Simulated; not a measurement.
## The vacancy V_K in K2TiF6 (P-3m1) at charge −1

Aim: the structure, spin and electronic states of V_K in K2TiF6 (P-3m1) with charge −1. The model is a cell of 54 host atoms with 1 K taken out.

Main program and level: unnamed code; plane-wave PAW DFT, PBEsol; relaxation and single points of a defect supercell at fixed charge in a uniform background.

## 1. The structure

The cell holds 53 atoms: 11 K, 6 Ti and 36 F. Its edges and angles: a = 9.892 Å, b = 9.892 Å, c = 9.271 Å, α = 90.0°, β = 90.0°, γ = 120.0°. It derives from K2TiF6 (space group P-3m1). Nearest the centre at fractional (0.667, 0.667, 0.650): F44 at 2.81 Å, F37 at 2.81 Å, F41 at 2.81 Å, F51 at 2.88 Å, F50 at 2.88 Å, F46 at 2.88 Å, F47 at 2.88 Å, F49 at 2.88 Å. The cell carries charge −1.

The host's dielectric constants go in as inputs: (2.35, 2.35, 2.30) for the electrons alone, (9.46, 9.46, 10.69) with the ions, from a response run on this crystal (DFPT, PBEsol) at that run's own cell.

The cell's shortest repeat is 9.3 Å.

## 2. Geometry, PBEsol

Random displacements of about 0.05 Å break the site symmetry at the start, so that the relaxation can reach a distorted minimum if there is one. Forces are taken at one point at (¼, ¼, ¼). The cell holds 1 electron more than the neutral one, with a uniform background that keeps it neutral on the whole.

Contents of qm1.relax/input.yaml:

```yaml
crystal:
  lattice:
    - [8.56710139, 4.94621829, 0.0]
    - [-8.56710139, 4.94621829, 0.0]
    - [0.0, 0.0, 9.27079575]
  atoms:
    - { symbol: K, position: [0.0, 0.66666667, 0.34990606] }
    - { symbol: K, position: [0.33333333, 0.33333333, 0.34990606] }
    - { symbol: K, position: [0.66666667, 0.0, 0.34990606] }
    - { symbol: K, position: [0.0, 0.33333333, 0.15009394] }
    - { symbol: K, position: [0.33333333, 0.0, 0.15009394] }
    - { symbol: K, position: [0.66666667, 0.66666667, 0.15009394] }
    - { symbol: Ti, position: [0.0, 0.0, 0.0] }
    - { symbol: Ti, position: [0.33333333, 0.66666667, 0.0] }
    - { symbol: Ti, position: [0.66666667, 0.33333333, 0.0] }
    - { symbol: F, position: [0.15707123, 0.0, 0.38727706] }
    - { symbol: F, position: [0.49040457, 0.66666667, 0.38727706] }
    - { symbol: F, position: [0.8237379, 0.33333333, 0.38727706] }
    - { symbol: F, position: [0.0, 0.15707123, 0.38727706] }
    - { symbol: F, position: [0.33333333, 0.8237379, 0.38727706] }
    - { symbol: F, position: [0.66666667, 0.49040457, 0.38727706] }
    - { symbol: F, position: [0.1762621, 0.50959543, 0.38727706] }
    - { symbol: F, position: [0.50959543, 0.1762621, 0.38727706] }
    - { symbol: F, position: [0.84292877, 0.84292877, 0.38727706] }
    - { symbol: F, position: [0.15707123, 0.15707123, 0.11272294] }
    - { symbol: F, position: [0.49040457, 0.8237379, 0.11272294] }
    - { symbol: F, position: [0.8237379, 0.49040457, 0.11272294] }
    - { symbol: F, position: [0.1762621, 0.66666667, 0.11272294] }
    - { symbol: F, position: [0.50959543, 0.33333333, 0.11272294] }
    - { symbol: F, position: [0.84292877, 0.0, 0.11272294] }
    - { symbol: F, position: [0.0, 0.84292877, 0.11272294] }
    - { symbol: F, position: [0.33333333, 0.50959543, 0.11272294] }
    - { symbol: F, position: [0.66666667, 0.1762621, 0.11272294] }
    - { symbol: K, position: [0.0, 0.66666667, 0.84990606] }
    - { symbol: K, position: [0.33333333, 0.33333333, 0.84990606] }
    - { symbol: K, position: [0.66666667, 0.0, 0.84990606] }
    - { symbol: K, position: [0.0, 0.33333333, 0.65009394] }
    - { symbol: K, position: [0.33333333, 0.0, 0.65009394] }
    - { symbol: Ti, position: [0.0, 0.0, 0.5] }
    - { symbol: Ti, position: [0.33333333, 0.66666667, 0.5] }
    - { symbol: Ti, position: [0.66666667, 0.33333333, 0.5] }
    - { symbol: F, position: [0.15707123, 0.0, 0.88727706] }
    - { symbol: F, position: [0.49040457, 0.66666667, 0.88727706] }
    - { symbol: F, position: [0.8237379, 0.33333333, 0.88727706] }
    - { symbol: F, position: [0.0, 0.15707123, 0.88727706] }
    - { symbol: F, position: [0.33333333, 0.8237379, 0.88727706] }
    - { symbol: F, position: [0.66666667, 0.49040457, 0.88727706] }
    - { symbol: F, position: [0.1762621, 0.50959543, 0.88727706] }
    - { symbol: F, position: [0.50959543, 0.1762621, 0.88727706] }
    - { symbol: F, position: [0.84292877, 0.84292877, 0.88727706] }
    - { symbol: F, position: [0.15707123, 0.15707123, 0.61272294] }
    - { symbol: F, position: [0.49040457, 0.8237379, 0.61272294] }
    - { symbol: F, position: [0.8237379, 0.49040457, 0.61272294] }
    - { symbol: F, position: [0.1762621, 0.66666667, 0.61272294] }
    - { symbol: F, position: [0.50959543, 0.33333333, 0.61272294] }
    - { symbol: F, position: [0.84292877, 0.0, 0.61272294] }
    - { symbol: F, position: [0.0, 0.84292877, 0.61272294] }
    - { symbol: F, position: [0.33333333, 0.50959543, 0.61272294] }
    - { symbol: F, position: [0.66666667, 0.1762621, 0.61272294] }
  host:
    repeats: [1, 1, 2]
    atoms:
      - { symbol: K, position: [0.0, 0.66666667, 0.69981213] }
      - { symbol: K, position: [0.33333333, 0.33333333, 0.69981213] }
      # ... 25 more atoms of the perfect host
total_charge: -1
basis:
  ecutwfc: 420
  xc_grid: 2
hamiltonian:
  xc: pbesol
kpoints:
  mp_grid: { grid: [1, 1, 1], shift: [0.25, 0.25, 0.25] }
scf:
  occupations: { method: fixed }
  max_iter: 100
output:
  forces: true
  charged_corrections:
    epsilon: [2.35, 2.35, 2.3]
    static_epsilon: [9.46, 9.46, 10.69]
    defect_position: [0.666667, 0.666667, 0.650094]
relax:
  f_tol: 0.02
  max_steps: 80
  random_displacement: { amplitude: 0.05, seed: 8944 }
checkpoint:
  write: "../qm1.relax.run"
  compress: false
  write_wavefunctions: true
  write_every: 100000
```

The run is started by

```bash
dft run input.yaml --threads 4 --pin off --max-ram 7536MiB --backend cpu --events-out ev --progress --plain --runs-dir out
```

Numbers of over 12 decimals in the logs are rounded to 6 here.

Output:

```text
[... repeated set-up lines and file paths are left out, and long positions are rounded to six places ...]
Engine: dft, aarch64-unknown-linux-gnu
Pseudopotentials: kind: paw
Pseudopotential: K, paw, valence charge 9, recommended cutoff 420 eV (normal), K.paw
Pseudopotential: Ti, paw, valence charge 12, recommended cutoff 420 eV (normal), Ti.paw
Pseudopotential: F, paw, valence charge 7, recommended cutoff 420 eV (normal), F.paw
Functional definition: PBEsol
  exchange = pbesol_x
  correlation = pbesol_c
Crystal: 53 atoms, lattice volume = 785.695 Å³
Basis set: ecut = 420 eV, 15427 PW (Γ), exchange–correlation on 144×144×128 points (8 copies of the dense FFT grid, shifted against one another)
Bands: 265, of which v1, the nominal top of the filled ones, is band 212 counted from 1 (211 counted from 0)
Symmetry: 1 space group operations
k-points: 1
Non-local potential: K, projectors of the file, l = 0: 3, l = 1: 2, l = 2: 2
Non-local potential: Ti, projectors of the file, l = 0: 3, l = 1: 2, l = 2: 3, l = 3: 1
Non-local potential: F, projectors of the file, l = 0: 2, l = 1: 2, l = 2: 1
PAW form: soft (Blöchl's): semilocal exchange-correlation on the pseudo side does not see the compensation charge
PAW frozen core: K, regenerated for the run's functional, and the local potential with it (the file was generated under x = pbe(κ = 0.804, μ = 0.219515), c = pbe(β = 0.066725))
PAW frozen core: Ti, regenerated for the run's functional, and the local potential with it (the file was generated under x = pbe(κ = 0.804, μ = 0.219515), c = pbe(β = 0.066725))
PAW frozen core: F, regenerated for the run's functional, and the local potential with it (the file was generated under x = pbe(κ = 0.804, μ = 0.219515), c = pbe(β = 0.066725))
PAW one-centre angular grid: K, 110 points (default); XC on 64 Gauss nodes
PAW one-centre angular grid: Ti, 590 points (default); XC on 64 Gauss nodes
PAW one-centre angular grid: F, 110 points (default); XC on 64 Gauss nodes
Initial density: superposition of atomic densities (neutral atoms scaled as one to the charged cell's electrons: chi_scale 0, normalization atom), corrected by the library's trained network
Initial wavefunctions: pseudopotential atomic-orbital guess
Functional: x = pbesol(κ = 0.804, μ = 0.123457), c = pbesol(β = 0.046)
SCF iter   1: F=—  HF=-60403.218236 eV  |F-HF|=—  |Δ(HF+E_count)|=         —  Δρ=1.77e-2  dr2=1.49e0  ethr=1.77e-3  ⟨swp⟩=4.0  Hψ=868  notcnv=0  defer=35
preconditioner: auto → Resta (q_TF=auto, 2.462 Å⁻¹)  ε∞=3.7  [insulator: Δε(μ)=4.431 eV  Ē_g=15.578 eV  n_scr=198 (ndim 8)  ℏωp=25.7 eV  f_vac=0.104  ε∞_Penn≈3.7]
SCF iter   2: F=—  HF=-60402.828446 eV  |F-HF|=—  |Δ(HF+E_count)|=   3.90e-1  Δρ=5.52e-3  dr2=2.48e-1  ethr=3.52e-4  ⟨swp⟩=2.0  Hψ=461  notcnv=0  defer=45
SCF iter   3: F=—  HF=-60402.782823 eV  |F-HF|=—  |Δ(HF+E_count)|=   4.56e-2  Δρ=1.84e-3  dr2=2.55e-2  ethr=5.85e-5  ⟨swp⟩=3.0  Hψ=447  notcnv=0  defer=51
SCF iter   4: F=—  HF=-60402.780513 eV  |F-HF|=—  |Δ(HF+E_count)|=   2.31e-3  Δρ=7.02e-4  dr2=3.96e-3  ethr=6.00e-6  ⟨swp⟩=2.0  Hψ=333  notcnv=0  defer=51
SCF iter   5: F=—  HF=-60402.781257 eV  |F-HF|=—  |Δ(HF+E_count)|=   7.43e-4  Δρ=3.81e-4  dr2=8.98e-4  ethr=9.35e-7  ⟨swp⟩=2.0  Hψ=420  notcnv=0  defer=51
SCF iter   6: F=—  HF=-60402.781167 eV  |F-HF|=—  |Δ(HF+E_count)|=   9.00e-5  Δρ=9.22e-5  dr2=6.63e-5  ethr=2.12e-7  ⟨swp⟩=2.0  Hψ=393  notcnv=0  defer=51
SCF iter   7: F=—  HF=-60402.781199 eV  |F-HF|=—  |Δ(HF+E_count)|=   3.18e-5  Δρ=3.99e-5  dr2=1.39e-5  ethr=2.36e-9  ⟨swp⟩=4.0  Hψ=788  notcnv=0
SCF iter   8: F=-60402.781196 eV  HF=-60402.781200 eV  |F-HF|=4.11e-6  |Δ(HF+E_count)|=   1.92e-6  Δρ=2.56e-5  dr2=5.51e-6  ethr=2.36e-9  ⟨swp⟩=4.0  Hψ=763  notcnv=0
SCF 1 converged in 8 iterations: F = -60402.781196 eV  dr2 = 5.51e-6
  greatest PAW one-centre occupation: 0.999 electrons in one spin orbital (limit 2), on the Ti atom at site 7 (counted from 0), in its partial waves of l = 0
relax step   1: F+E_penalty+E_count = -60402.78119633 eV  Δ(F+E_penalty+E_count) = +0.000e0 eV  max|allowed force component| = 1.913e0 eV/Å  Δτ_max = 0.0000 Å  (8 SCF iters, dr2 threshold 1.00e-5 eV, accepted)
[... the SCF cycles and remarks between the steps are left out from here to the last step ...]
relax step   2: F+E_penalty+E_count = -60403.40792813 eV  Δ(F+E_penalty+E_count) = -6.267e-1 eV  max|allowed force component| = 8.186e-1 eV/Å  Δτ_max = 0.1992 Å  (7 SCF iters, dr2 threshold 1.00e-4 eV, accepted)
relax step   3: F+E_penalty+E_count = -60403.55339360 eV  Δ(F+E_penalty+E_count) = -1.455e-1 eV  max|allowed force component| = 4.199e-2 eV/Å  Δτ_max = 0.1452 Å  (7 SCF iters, dr2 threshold 4.19e-5 eV, accepted)
SCF iter   1: F=—  HF=-60403.563712 eV  |F-HF|=—  |Δ(HF+E_count)|=         —  Δρ=1.99e-3  dr2=2.11e-2  ethr=1.14e-4  ⟨swp⟩=5.0  Hψ=519  notcnv=0  defer=42
SCF iter   2: F=—  HF=-60403.558184 eV  |F-HF|=—  |Δ(HF+E_count)|=   5.53e-3  Δρ=9.16e-4  dr2=4.01e-3  ethr=4.98e-6  ⟨swp⟩=2.0  Hψ=426  notcnv=0  defer=51
SCF iter   3: F=—  HF=-60403.557208 eV  |F-HF|=—  |Δ(HF+E_count)|=   9.76e-4  Δρ=3.60e-4  dr2=8.29e-4  ethr=9.45e-7  ⟨swp⟩=2.0  Hψ=373  notcnv=0  defer=51
SCF iter   4: F=—  HF=-60403.557081 eV  |F-HF|=—  |Δ(HF+E_count)|=   1.27e-4  Δρ=1.14e-4  dr2=9.09e-5  ethr=1.95e-7  ⟨swp⟩=2.0  Hψ=369  notcnv=0  defer=35
SCF iter   5: F=—  HF=-60403.557040 eV  |F-HF|=—  |Δ(HF+E_count)|=   4.14e-5  Δρ=5.52e-5  dr2=2.30e-5  ethr=2.14e-8  ⟨swp⟩=2.0  Hψ=397  notcnv=0  defer=35
SCF iter   6: F=—  HF=-60403.557039 eV  |F-HF|=—  |Δ(HF+E_count)|=   1.30e-6  Δρ=2.41e-5  dr2=4.04e-6  ethr=5.43e-9  ⟨swp⟩=2.0  Hψ=424  notcnv=0  defer=35
SCF iter   7: F=—  HF=-60403.557040 eV  |F-HF|=—  |Δ(HF+E_count)|=   1.22e-6  Δρ=6.52e-6  dr2=3.50e-7  ethr=9.53e-10  ⟨swp⟩=2.0  Hψ=337  notcnv=0  defer=35
SCF iter   8: F=-60403.557040 eV  HF=-60403.557040 eV  |F-HF|=1.82e-8  |Δ(HF+E_count)|=   2.89e-7  Δρ=2.96e-6  dr2=5.73e-8  ethr=2.36e-11  ⟨swp⟩=4.0  Hψ=811  notcnv=0
SCF 4 converged in 8 iterations: F = -60403.557040 eV  dr2 = 5.73e-8
relax step   4: F+E_penalty+E_count = -60403.55704004 eV  Δ(F+E_penalty+E_count) = -3.646e-3 eV  max|allowed force component| = 7.102e-3 eV/Å  Δτ_max = 0.0270 Å  (8 SCF iters, accepted)
NSCF: frozen V_eff on 1 k-points
the band table was solved once a step of the walk had ended and its energy, with any forces and stress, was formed, with the checks that follow a solve (1115 applications of the Hamiltonian). They found nothing against the state; [...]
SCF converged after 8 iterations
Free energy (F): -60403.557040 eV
Harris-Foulkes:  -60403.557040 eV  (|F-HF|=1.82e-8)
Internal energy: -60403.557040 eV  (E = F + TS)
E sigma→0 (E₀):  -60403.557040 eV
Fermi energy:    1.274709 eV
--- Per-component energies (eV) ---
  E_band       = -4089.378781
  E_kinetic    = 11852.252444
  E_local      = -37463.087125  (includes V_loc(G=0)·N_el)
  E_nonlocal   = 2818.555182
  E_hartree    = 14291.542923
  E_xc         = -4895.329855
  E_vxc        = -6200.644671  (∫ρ·V_xc dr)
  E_paw        = -21463.381514  (= ΣΔE_a)
  E_vpaw       = -3679.608488  (= ΣTr[D̂ρ^β])
  E_aug_tail   = 0.072900  (compensation charges beyond the density's cutoff)
  E_ewald      = -25547.732973
  E_core_change = 3.550978  (= ΣΔE_core)
  E_smearing   = -0.000000  (= −TS)
  E_closure    = 0.000000  (closes the sum)
  E_deformation_potential = -12.705293  (in the stress; not in F)
  Σ components = -60403.557040   (vs F -60403.557040, Δ=0.00e0)
--- Forces (eV/Å), atoms counted from 1 ---
  atom   1  K     -0.00031649     0.00006305    -0.00059476
  atom   2  K     -0.00100750     0.00056733    -0.00009451
  [... 12 atoms left out ...]
  atom  15  F      0.00202655    -0.00108597    -0.00218198
  [... 21 atoms left out ...]
  atom  37  F      0.00125293     0.00077171    -0.00269663
  [... 3 atoms left out ...]
  atom  41  F     -0.00110967    -0.00019108    -0.00158477
  [... 2 atoms left out ...]
  atom  44  F     -0.00040097    -0.00123976    -0.00187175
  [... 1 atom left out ...]
  atom  46  F      0.00197182     0.00010999     0.00273840
  atom  47  F     -0.00183241    -0.00014958     0.00214337
  [... 1 atom left out ...]
  atom  49  F     -0.00124028     0.00171995     0.00147802
  atom  50  F      0.00005843    -0.00180006     0.00211251
  atom  51  F     -0.00135936    -0.00166906     0.00197043
  atom  52  F      0.00126627     0.00167139     0.00253838
  [... 1 atom left out ...]
  max |Σ_I F_I| component: 5.02e-5 eV/Å
--- Charged-cell corrections in eV (Makov–Payne, q = -1.000 e, ε = [9.460, 9.460, 10.690]) ---
  F (periodic)     = -60403.557040  (uncorrected; the corrections below are reported, never added to it)
  E_corr1          = +0.226330  (monopole, q²α_M/2ε̄L, of the cell on which ε is isotropic)
  F Makov-Payne    = -60403.330710  (F + E_corr1; no measured alignment; for a localised charge, not one spread in a band: unchecked)
  no potential alignment in this run, which stands beside a crystal: run the host's input off dft write-host-input, and read the two finished runs by dft place-levels (neither reads a slab, a wire or a sheet, whose cell leaves a vacuum)
--- Band table (eV) ---
  k-point 0: bands = ["-53.6216", "-53.6212", "-53.6212", "-53.5886", [... 257 left out ...] "12.6445", "12.6892", "12.7129", "12.7714"]
--- Relaxed structure (4 steps of the walk, 4 accepted, 0 SCFs on fresh bases) ---
  F+E_penalty+E_count = -60403.55704004 eV   max|allowed force component| = 7.102e-3 eV/Å
  atoms:
    - { symbol: K, position: [-0.003369, 0.666679, 0.355485] }
    - { symbol: K, position: [0.336915, 0.336735, 0.355441] }
    [... 12 atoms left out ...]
    - { symbol: F, position: [0.666729, 0.482770, 0.381749] }
    [... 21 atoms left out ...]
    - { symbol: F, position: [0.486251, 0.666679, 0.894291] }
    [... 3 atoms left out ...]
    - { symbol: F, position: [0.666791, 0.486344, 0.894641] }
    [... 2 atoms left out ...]
    - { symbol: F, position: [0.847201, 0.847005, 0.894510] }
    [... 1 atom left out ...]
    - { symbol: F, position: [0.483221, 0.828307, 0.608319] }
    - { symbol: F, position: [0.828404, 0.483074, 0.608980] }
    [... 1 atom left out ...]
    - { symbol: F, position: [0.505351, 0.321493, 0.609144] }
    - { symbol: F, position: [0.850543, 0.011860, 0.608743] }
    - { symbol: F, position: [0.012142, 0.850398, 0.608713] }
    - { symbol: F, position: [0.321685, 0.505246, 0.608402] }
    [... 1 atom left out ...]
```

It took 73 s on 4 threads of Arm Neoverse N1, shared host; peak memory 1.5 GiB.

The steps of the relaxation:

| step | energy less that of the first step (eV) | largest force component (eV/Å) |
| --- | --- | --- |
| 1 | 0.0000 | 1.9130 |
| 2 | -0.6267 | 0.8186 |
| 3 | -0.7722 | 0.0420 |
| 4 | -0.7758 | 0.0071 |

The atoms that moved most (Å, from the sites as typed, ahead of the random displacement):

| atom | dx | dy | dz | length |
| --- | --- | --- | --- | --- |
| K30 | 0.185 | -0.106 | -0.145 | 0.258 |
| K29 | 0.000 | 0.211 | -0.144 | 0.255 |
| K28 | -0.181 | -0.105 | -0.142 | 0.253 |
| F51 | 0.040 | 0.096 | -0.036 | 0.110 |
| F46 | -0.101 | -0.014 | -0.040 | 0.110 |
| F52 | -0.063 | -0.080 | -0.039 | 0.109 |
| F47 | 0.102 | -0.014 | -0.034 | 0.109 |
| F50 | -0.037 | 0.096 | -0.036 | 0.108 |

The largest force component ends at 0.0071 eV/Å, within the tolerance of 0.02 eV/Å. The energy fell by 0.78 eV, counted from the randomly displaced start.

The atoms nearest to the centre after the run:

| atom | distance (Å) |
| --- | --- |
| F37 | 2.883 |
| F44 | 2.885 |
| F41 | 2.885 |
| F52 | 2.983 |
| F49 | 2.983 |
| F46 | 2.984 |
| F50 | 2.984 |
| F47 | 2.985 |
| F51 | 2.986 |

(Continued in part 2 of 2.)

[Logs are printed without paths, hosts, clocks, repeated set-up lines and the standing remarks that a program may print on its own settings, such as how far it seeks lower states.]

[Hosts, paths, dates, database ids (printed as entryN), source tags and the programs' standing remarks are cut or masked in the printed files.]

[A defect's name tells the site on which it was built; relaxed atoms can leave that site.]

[For some hosts the program warned that the k-mesh of the response run may be too coarse for force constants and the static dielectric constant; such warnings are not shown here.]
